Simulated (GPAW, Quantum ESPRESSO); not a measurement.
**Near-edge structure at the Ag L₃ edge of CdAg (Pm-3m)**

Aim: the near-edge shape at the Ag L₃ edge of CdAg (Pm-3m), and what the core hole does to it.

Method: X-ray absorption from dipole matrix elements to empty bands, plane-wave PAW LDA, in GPAW 26.7.0.

## 1. Starting point

It takes space group Pm-3m (No. 221, cubic). Conventional cell: a = 3.330 Å, b = 3.330 Å, c = 3.330 Å, α = 90.00°, β = 90.00°, γ = 90.00°. Nearest to Cd lie 8 Ag at 2.88 Å. Nearest to Ag lie 8 Cd at 2.88 Å. Farther neighbours are not listed.

As a file:

```
Cd Ag
1.0
     3.33000    0.00000    0.00000
     0.00000    3.33000    0.00000
     0.00000    0.00000    3.33000
Cd Ag
1 1
Cartesian
  1.6650 1.6650 1.6650
  0.0000 0.0000 0.0000
```

## 2. Ground state of the crystal

The ground state comes first: it tells whether the system has a gap, which decides how the excited electron is treated.

scf.py

```python
import numpy as np
from ase import Atoms
from ase.parallel import parprint, paropen
from gpaw import GPAW, PW, FermiDirac, Mixer, MixerDif, setup_paths
from gpaw.test import gen
setup_paths.insert(0, '.')
gen('Ag', name='nch2p', xcname='LDA', corehole=(2, 1, 0), write_xml=True)
from gpaw.mpi import world
world.barrier()

atoms = Atoms('CdAg',
    cell=[[3.33, 0, 0],
     [0, 3.33, 0],
     [0, 0, 3.33]],
    scaled_positions=[[0.5, 0.5, 0.5],
     [0, 0, 0]],
    pbc=True)
atoms.calc = calc = GPAW(legacy_gpaw=True, mode=PW(500, force_complex_dtype=True), xc='LDA', setups={1: 'nch2p'},
    kpts={'size': (7, 7, 7), 'gamma': True}, occupations=FermiDirac(0.05),
    charge=0, mixer=Mixer(0.1, 5, 50), maxiter=150,
    convergence={'density': 0.0001, 'eigenstates': 1e-6}, txt='scf.txt')
energy = atoms.get_potential_energy() + calc.get_reference_energy()
ef = calc.get_fermi_level()
out = dict(energy=energy, fermi=ef, forces=atoms.get_forces().tolist())
parprint(f'all-electron energy {energy:.4f} eV, Fermi level {ef:.4f} eV')
ev = np.array([[calc.get_eigenvalues(k, s) for k in range(len(calc.get_ibz_k_points()))] for s in range(calc.get_number_of_spins())])
out['homo'], out['lumo'], out['counts'] = ev[ev < ef].max(), ev[ev > ef].min(), sorted(set((ev < ef).sum((0, 2)).tolist()))
out['filled'] = (ev[:, 0] < ef).sum(1).tolist()
import json
with paropen('out.json', 'w') as f:
    json.dump(out, f)
```

On the command line:

```console
OMP_NUM_THREADS=1 mpirun -n 4 gpaw python scf.py
```

Numbers of over 12 decimals in the logs are rounded to 6 here.

Output:

```text
Input parameters:
  convergence: {density: 0.0001,
                eigenstates: 1e-06}
  kpts: {gamma: True,
         size: (7, 7, 7)}
  maxiter: 150
  mixer: {backend: pulay,
          beta: 0.1,
          method: separate,
          nmaxold: 5,
          weight: 50}
  mode: {ecut: 500.0,
         force_complex_dtype: True,
         name: pw}
  occupations: {fixmagmom: False,
                name: fermi-dirac,
                width: 0.05}
  setups: {1: nch2p}

Initialize ...

[... PAW data sets ...]

Reference energy: -296500.498905  # eV

Spin-paired calculation

[... convergence settings ...]
Symmetries present (total): 48
  [... symmetry matrices ...]

343 k-points: 7 x 7 x 7 Monkhorst-Pack grid
20 k-points in the irreducible part of the Brillouin zone
       k-points in crystal coordinates                weights
   0:     0.00000000    0.00000000    0.00000000          1/343
   1:     0.14285714    0.00000000    0.00000000          6/343
   2:     0.14285714    0.14285714    0.00000000         12/343
   3:     0.14285714    0.14285714    0.14285714          8/343
   4:     0.28571429    0.00000000    0.00000000          6/343
   5:     0.28571429    0.14285714    0.00000000         24/343
   6:     0.28571429    0.14285714    0.14285714         24/343
   7:     0.28571429    0.28571429    0.00000000         12/343
   8:     0.28571429    0.28571429    0.14285714         24/343
   9:     0.28571429    0.28571429    0.28571429          8/343
          ...
  19:     0.42857143    0.42857143    0.42857143          8/343

Wave functions: Plane wave expansion
  Cutoff energy: 500.000 eV
  Number of coefficients (min, max): 925, 947
  Pulay-stress correction: 0.000000 eV/Ang^3 (de/decut=0.000000)
  Using FFTW library
  Wavefunction extrapolation:
    Improved wavefunction reuse through dual PAW basis

Occupation numbers: Fermi-Dirac:
  width: 0.0500  # eV

Eigensolver
   Davidson(niter=2)

Densities:
  Coarse grid: 18*18*18 grid
  Fine grid: 36*36*36 grid
  Total Charge: 0.000000

Density mixing:
  Method: separate
  Backend: pulay
  Linear mixing parameter: 0.1
  old densities: 5
  Width of damping distribution: 1.1
  Damping of long wavelength oscillations: 50

[... Hamiltonian set-up ...]
Number of atoms: 2
Number of atomic orbitals: 21
Number of bands in calculation: 21
Number of valence electrons: 29
Bands to converge: occupied

... initialized

Initializing position-dependent things.

Density initialized from atomic densities
Creating initial wave functions:
  21 bands from LCAO basis set

Positions:
   0 Cd     1.665000    1.665000    1.665000    ( 0.0000,  0.0000,  0.0000)
   1 Ag     0.000000    0.000000    0.000000    ( 0.0000,  0.0000,  0.0000)

Unit cell:
           periodic     x           y           z      points  spacing
  1. axis:    yes    3.330000    0.000000    0.000000    18     0.1850
  2. axis:    yes    0.000000    3.330000    0.000000    18     0.1850
  3. axis:    yes    0.000000    0.000000    3.330000    18     0.1850

  Lengths:   3.330000   3.330000   3.330000
  Angles:   90.000000  90.000000  90.000000

Effective grid spacing dv^(1/3) = 0.1850

iter:   1    -6.197388
iter:   2    -6.023585   -2.19  -1.46
iter:   3    -5.821214   -2.28  -1.53
iter:   4    -5.825365   -2.91  -1.83
iter:   5    -5.807483   -2.93  -1.97
iter:   6    -5.796081   -3.33  -2.97
iter:   7    -5.795932c  -5.25  -3.35
iter:   8    -5.796419c  -4.35  -3.51
iter:   9    -5.795795c  -4.81  -3.58
iter:  10    -5.795792c  -6.47c -4.44c

Converged after 10 iterations.

Dipole moment: (0.000000, -0.000000, -0.000000) |e|*Ang

Energy contributions relative to reference atoms: (reference = -296500.498905)

Kinetic:         -1.450042
Potential:       +1.551278
External:        +0.000000
XC:              -6.137538
Entropy (-ST):   -0.005507
Local:           +0.243262
SIC:             +0.000000
--------------------------
Free energy:     -5.798545
Extrapolated:    -5.795792

Showing only first 2 kpts
 Kpt  Band  Eigenvalues  Occupancy
  0    12      3.90338    2.00000
  0    13      3.90338    2.00000
  0    14     13.06487    0.00000
  0    15     13.06487    0.00000

  1    12      3.75842    2.00000
  1    13      3.86958    2.00000
  1    14     11.07404    0.00000
  1    15     13.62290    0.00000

Fermi level: 8.24825

No gap
No difference between direct/indirect transitions

Forces in eV/Ang:
  0 Cd    0.00000    0.00000    0.00000
  1 Ag    0.00000    0.00000    0.00000
Scalar-relativistic atomic LDA calculation for Ag (Silver, Z=47)
Core hole in 2p state (2p occupation: 6.0)
750 radial gridpoints.
|------------------------------------------------|
|------------------------------------------------|
[... the atom generator's iteration count ...]

Energy contributions:
-------------------------
Kinetic:    +5510.000836
XC:          -144.101411
Potential: -10674.873107
-------------------------
Total:      -5308.973682

state      eigenvalue         ekin         rmax
-----------------------------------------------
1s^2.0 :  -928.776947  1179.357643        0.020
2s^2.0 :  -136.824728   242.894140        0.114
2p^6.0 :  -122.903624   232.029195        0.091
3s^2.0 :   -25.066491    67.390895        0.333
3p^6.0 :   -20.478896    62.614659        0.326
3d^10.0:   -13.189680    56.492786        0.273
4s^2.0 :    -3.490816    17.123243        0.822
4p^6.0 :    -2.156374    14.169811        0.875
4d^10.0:    -0.281652     7.720670        1.037
5s^1.0 :    -0.173029     1.452445        2.486
5p^0.0 :    -0.031010     0.511555        3.670
-----------------------------------------------
(units: Bohr and Hartree)

Generating PAW setup
Kinetic energy of the core from tauc = 5480.834994470543
Cutoffs:
rc(s)=2.430
rc(p)=2.510
rc(d)=2.230
rc(vbar)=2.460
rc(comp)=2.370
rc(nct)=2.510

Kinetic energy of the core states: 5346.322821
Charge: 0.0
Core electrons: 30.0
Valence electrons: 17.0
Pseudo-core charge: 0.069447
Shape function alpha=1.780
Pseudo-electron charge 6.189384
state    eigenvalue         norm
--------------------------------
5s(1) :    -0.173029     1.052842
*s    :     0.826971
4p(6) :    -2.156374     0.098157
5p(0) :    -0.031010     1.000632
4d(10):    -0.281652     0.447815
*d    :     0.718348
--------------------------------

Diagonalizing with gridspacing h=0.050

state   all-electron     PAW
-------------------------------
5s:      -0.173029    -0.173164
4p:      -2.156374    -2.156890
4d:      -0.281652    -0.282465
*f:                    0.070818
-------------------------------
all-electron energy -296506.2947 eV, Fermi level 8.2483 eV
```

Elapsed: 7 s, on 4 MPI ranks of Arm Neoverse V1, shared host; peak memory 0.17 GiB.

The mesh shows no gap, so the system is treated as a metal and the core electron is put at the Fermi level (neutral cell).

## 3. Spectrum without a core hole, Ag atom 2

Without a hole the spectrum is the empty density of states of the right symmetry on the absorber, weighted by matrix elements. It needs only the small cell and serves as the baseline. The data set with a hole of occupation 0 only carries the core orbital.

The absorber has 8 Cd at 2.88 Å and 6 Ag at 3.33 Å (cube and octahedron, as in bcc, site symmetry m-3m).

xas.py

```python
import numpy as np
from ase import Atoms
from ase.parallel import parprint, paropen
from gpaw import GPAW, PW, FermiDirac, Mixer, MixerDif, setup_paths
from gpaw.test import gen
setup_paths.insert(0, '.')
gen('Ag', name='nch2p', xcname='LDA', corehole=(2, 1, 0), write_xml=True)
from gpaw.mpi import world
world.barrier()

atoms = Atoms('CdAg',
    cell=[[3.33, 0, 0],
     [0, 3.33, 0],
     [0, 0, 3.33]],
    scaled_positions=[[0.5, 0.5, 0.5],
     [0, 0, 0]],
    pbc=True)
atoms.calc = calc = GPAW(legacy_gpaw=True, mode=PW(500, force_complex_dtype=True), xc='LDA', setups={1: 'nch2p'},
    kpts={'size': (10, 10, 10), 'gamma': True}, occupations=FermiDirac(0.1),
    charge=0, mixer=Mixer(0.1, 5, 50), maxiter=150,
    convergence={'density': 0.0001, 'eigenstates': 1e-6}, txt='scf.txt')
energy = atoms.get_potential_energy() + calc.get_reference_energy()
ef = calc.get_fermi_level()
out = dict(energy=energy, fermi=ef, forces=atoms.get_forces().tolist())
parprint(f'all-electron energy {energy:.4f} eV, Fermi level {ef:.4f} eV')
ev = np.array([[calc.get_eigenvalues(k, s) for k in range(len(calc.get_ibz_k_points()))] for s in range(calc.get_number_of_spins())])
out['homo'], out['lumo'], out['counts'] = ev[ev < ef].max(), ev[ev > ef].min(), sorted(set((ev < ef).sum((0, 2)).tolist()))
out['filled'] = (ev[:, 0] < ef).sum(1).tolist()

from ase.units import Ha
from gpaw.xas import dipole_matrix_elements
nb = int(calc.get_number_of_electrons() / 2) + 25
top = nb
nscf = calc.fixed_density(kpts={'size': (9, 9, 9), 'gamma': True},
    convergence={'eigenstates': 1.0}, txt='nscf.txt')
nscf.diagonalize_full_hamiltonian(nbands=nb)
cell = atoms.cell.array
ops = [cell.T @ U.T @ np.linalg.inv(cell.T) for U in nscf.wfs.kd.symmetry.op_scc]
E = np.arange(-25, 34, 0.1)
fwhm = np.interp(E, [4, 25], [2.4, 3.5])
Y, X, zero, highest = 0, 0, 1e9, 1e9
for spin in range(nscf.get_number_of_spins()):
    wfs = nscf.wfs
    mine = wfs.bd.get_slice()  # this rank's bands
    A = dipole_matrix_elements(wfs.setups[1])
    eps = np.zeros((wfs.kd.nibzkpts, nb))
    d = np.zeros((3, A.shape[1], wfs.kd.nibzkpts, nb), complex)
    for kpt in wfs.kpt_u:
        if kpt.s == spin and 1 in kpt.P_ani:
            eps[kpt.k, mine] = kpt.eps_n * Ha
            d[:, :, kpt.k, mine] = (kpt.weight * wfs.nspins / 2) ** 0.5 * np.inner(A, kpt.P_ani[1])
    world.sum(eps)
    world.sum(d)
    T = np.einsum('amkn,bmkn->abkn', d, d.conj()).real
    T = sum(np.einsum('ai,ijkn,bj->abkn', R, T, R) for R in ops) / len(ops)
    empty = eps > ef
    zero, highest = min(zero, eps[empty].min()), min(highest, eps[:, top - 1].min())
    lines = [(eps, T, empty)] if spin == 0 else lines + [(eps, T, empty)]
for eps, T, empty in lines:
    f = np.einsum('aakn->akn', T).reshape(3, -1)
    x = eps.ravel() - zero
    w = np.interp(x, E, fwhm) / 2.35482
    g = np.exp(-0.5 * ((E[:, None] - x) / w) ** 2) / (w * (2 * np.pi) ** 0.5)
    Y = Y + (f * empty.ravel()) @ g.T
    X = X + (f * ~empty.ravel()) @ g.T
out.update(E=E.round(2).tolist(), xas=Y.tolist(), xes=X.tolist(), zero=zero, valid=highest - zero, nk=len(eps), nb=nb)
for i in range(0, len(E), 10):
    parprint(f'{E[i]:7.2f}', *(f'{v:10.3e}' for v in Y[:, i]))
import json
with paropen('out.json', 'w') as f:
    json.dump(out, f)
```

On the command line:

```console
OMP_NUM_THREADS=1 mpirun -n 4 gpaw python xas.py
```

Output:

```text
Input parameters:
  convergence: {density: 0.0001,
                eigenstates: 1e-06}
  kpts: {gamma: True,
         size: (10, 10, 10)}
  maxiter: 150
  mixer: {backend: pulay,
          beta: 0.1,
          method: separate,
          nmaxold: 5,
          weight: 50}
  mode: {ecut: 500.0,
         force_complex_dtype: True,
         name: pw}
  occupations: {fixmagmom: False,
                name: fermi-dirac,
[...]
*d    :     0.718348
--------------------------------

Diagonalizing with gridspacing h=0.050

state   all-electron     PAW
-------------------------------
5s:      -0.173029    -0.173164
4p:      -2.156374    -2.156890
4d:      -0.281652    -0.282465
*f:                    0.070818
-------------------------------
all-electron energy -296506.2822 eV, Fermi level 8.2016 eV
[...]
32.00  3.721e-06  3.721e-06  3.721e-06
  33.00  4.204e-06  4.204e-06  4.204e-06
[key lines of the parts left out:]
Converged after 10 iterations.
Dipole moment: (-0.000000, -0.000000, -0.000000) |e|*Ang
Free energy:     -5.792926
Fermi level: 8.20157
```

Run time: 28 s. Hardware: 4 MPI ranks; peak memory 0.28 GiB; 1.9 min of CPU time.

The Ag L₃ spectrum, Ag atom 2, no core hole (energy from the lowest empty level; intensity scaled to a mean of 1 over the first 20 eV):

| E (eV) | intensity |
| --- | --- |
| -2.0 | 0.03 |
| -1.5 | 0.08 |
| -1.0 | 0.17 |
| -0.5 | 0.32 |
| 0.0 | 0.49 |
| 0.5 | 0.67 |
| 1.0 | 0.85 |
| 1.5 | 1.00 |
| 2.0 | 1.11 |
| 2.5 | 1.14 |
| 3.0 | 1.13 |
| 3.5 | 1.08 |
| 4.0 | 1.05 |
| 4.5 | 1.03 |
| 5.0 | 1.02 |
| 5.5 | 1.00 |
| 6.0 | 0.99 |
| 6.5 | 0.97 |
| 7.0 | 0.94 |
| 7.5 | 0.91 |
| 8.0 | 0.89 |
| 8.5 | 0.87 |
| 9.0 | 0.87 |
| 9.5 | 0.89 |
| 10.0 | 0.92 |
| 10.5 | 0.96 |
| 11.0 | 0.99 |
| 11.5 | 1.02 |
| 12.0 | 1.02 |
| 12.5 | 1.00 |
| 13.0 | 0.94 |
| 13.5 | 0.87 |
| 14.0 | 0.81 |
| 14.5 | 0.77 |
| 15.0 | 0.77 |
| 15.5 | 0.82 |
| 16.0 | 0.91 |
| 16.5 | 1.03 |
| 17.0 | 1.15 |
| 17.5 | 1.26 |
| 18.0 | 1.33 |
| 18.5 | 1.37 |
| 19.0 | 1.36 |
| 19.5 | 1.32 |
| 20.0 | 1.27 |
| 20.5 | 1.22 |
| 21.0 | 1.17 |
| 21.5 | 1.13 |
| 22.0 | 1.12 |
| 22.5 | 1.12 |
| 23.0 | 1.13 |
| 23.5 | 1.15 |
| 24.0 | 1.17 |
| 24.5 | 1.19 |
| 25.0 | 1.18 |
| 25.5 | 1.16 |
| 26.0 | 1.13 |
| 26.5 | 1.08 |
| 27.0 | 1.03 |
| 27.5 | 0.97 |
| 28.0 | 0.93 |
| 28.5 | 0.89 |
| 29.0 | 0.87 |
| 29.5 | 0.86 |
| 30.0 | 0.85 |
| 30.5 | 0.86 |
| 31.0 | 0.88 |
| 31.5 | 0.91 |
| 32.0 | 0.96 |

Main maxima below 30 eV (height): 2.6 eV (1.14), 11.8 eV (1.02), 18.6 eV (1.37) and 24.6 eV (1.19). At an L edge the dipole rule selects empty d and s states; the absorber's d shell is nominally full, so the onset shows only d character mixed into the empty bands.

The same matrix elements for filled bands give the Ag L₃ emission of Ag atom 2 (ground-state approximation; energy from the lowest empty level, largest value 1):

| E (eV) | emission |
| --- | --- |
| -24.00 | 0.00 |
| -23.25 | 0.00 |
| -22.50 | 0.00 |
| -21.75 | 0.00 |
| -21.00 | 0.00 |
| -20.25 | 0.00 |
| -19.50 | 0.00 |
| -18.75 | 0.00 |
| -18.00 | 0.00 |
| -17.25 | 0.00 |
| -16.50 | 0.00 |
| -15.75 | 0.00 |
| -15.00 | 0.00 |
| -14.25 | 0.00 |
| -13.50 | 0.00 |
| -12.75 | 0.00 |
| -12.00 | 0.00 |
| -11.25 | 0.00 |
| -10.50 | 0.01 |
| -9.75 | 0.02 |
| -9.00 | 0.02 |
| -8.25 | 0.03 |
| -7.50 | 0.08 |
| -6.75 | 0.26 |
| -6.00 | 0.60 |
| -5.25 | 0.94 |
| -4.50 | 0.95 |
| -3.75 | 0.63 |
| -3.00 | 0.29 |
| -2.25 | 0.11 |
| -1.50 | 0.06 |
| -0.75 | 0.03 |
| 0.00 | 0.02 |
| 0.75 | 0.01 |
| 1.50 | 0.00 |
| 2.25 | 0.00 |
| 3.00 | 0.00 |

Emission maxima: -4.8 eV (1.00).

## 4. Reference energy of the supercell

The photon energy needs a difference of total energies, so the cell and mesh of the coming hole run are first run without a hole.

scf.py: that of step 2 with these lines changed.

```diff
@@ -10,11 +10,25 @@
 
-atoms = Atoms('CdAg',
-    cell=[[3.33, 0, 0],
-     [0, 3.33, 0],
-     [0, 0, 3.33]],
-    scaled_positions=[[0.5, 0.5, 0.5],
-     [0, 0, 0]],
+atoms = Atoms('Cd8Ag8',
+    cell=[[6.66, 0, 0],
+     [0, 6.66, 0],
+     [0, 0, 6.66]],
+    scaled_positions=[[0.25, 0.25, 0.25],
+     [0.25, 0.25, 0.75],
+     [0.25, 0.75, 0.25],
+     [0.75, 0.25, 0.25],
+     [0.25, 0.75, 0.75],
+     [0.75, 0.25, 0.75],
+     [0.75, 0.75, 0.25],
+     [0.75, 0.75, 0.75],
+     [0, 0, 0],
+     [0, 0, 0.5],
+     [0, 0.5, 0],
+     [0.5, 0, 0],
+     [0, 0.5, 0.5],
+     [0.5, 0, 0.5],
+     [0.5, 0.5, 0],
+     [0.5, 0.5, 0.5]],
     pbc=True)
-atoms.calc = calc = GPAW(legacy_gpaw=True, mode=PW(500, force_complex_dtype=True), xc='LDA', setups={1: 'nch2p'},
-    kpts={'size': (7, 7, 7), 'gamma': True}, occupations=FermiDirac(0.05),
+atoms.calc = calc = GPAW(legacy_gpaw=True, mode=PW(500, force_complex_dtype=True), xc='LDA', setups={8: 'nch2p'},
+    kpts={'size': (4, 4, 4), 'gamma': True}, occupations=FermiDirac(0.1),
     charge=0, mixer=Mixer(0.1, 5, 50), maxiter=150,
```

On the command line:

```console
OMP_NUM_THREADS=1 mpirun -n 4 gpaw python scf.py
```

Output:

```text
Input parameters:
  convergence: {density: 0.0001,
                eigenstates: 1e-06}
  kpts: {gamma: True,
         size: (4, 4, 4)}
  maxiter: 150
  mixer: {backend: pulay,
          beta: 0.1,
          method: separate,
          nmaxold: 5,
          weight: 50}
  mode: {ecut: 500.0,
         force_complex_dtype: True,
         name: pw}
  occupations: {fixmagmom: False,
                name: fermi-dirac,
[...]
*s    :     0.826971
4p(6) :    -2.156374     0.098157
5p(0) :    -0.031010     1.000632
4d(10):    -0.281652     0.447815
*d    :     0.718348
--------------------------------

Diagonalizing with gridspacing h=0.050

state   all-electron     PAW
-------------------------------
5s:      -0.173029    -0.173164
4p:      -2.156374    -2.156890
4d:      -0.281652    -0.282465
*f:                    0.070818
-------------------------------
all-electron energy -2372050.4112 eV, Fermi level 7.9910 eV
[key lines of the parts left out:]
Converged after 10 iterations.
Dipole moment: (-0.000000, -0.000000, 0.000000) |e|*Ang
Free energy:    -46.474872
Fermi level: 7.99098
```

The job ended after 85 s (4 MPI ranks; peak memory 0.34 GiB; 5.7 min of CPU time).

Reference energy: -2372050.411 eV with the cores included.

(Part 1 of 2 ends here.)

[Banner, clock and machine lines of the logs are left out without a mark of their own.]

[Logs are printed without paths, hosts, clocks, repeated set-up lines and the standing remarks that a program may print on its own settings, such as how far it seeks lower states.]

[Hosts, paths, dates, database ids (printed as entryN), source tags and the programs' standing remarks are cut or masked in the printed files.]

[Lists of maxima count a maximum above −3 eV only where it reaches 4 % of the highest in the window and stands out from its surroundings by 2 % of it (1.5 % where it reaches 55 %); shoulders and weaker maxima are passed over, and of the rest the first, up to two pre-edge ones and the few strongest are named.]

[This study's Quantum ESPRESSO runs used version 7.5.]
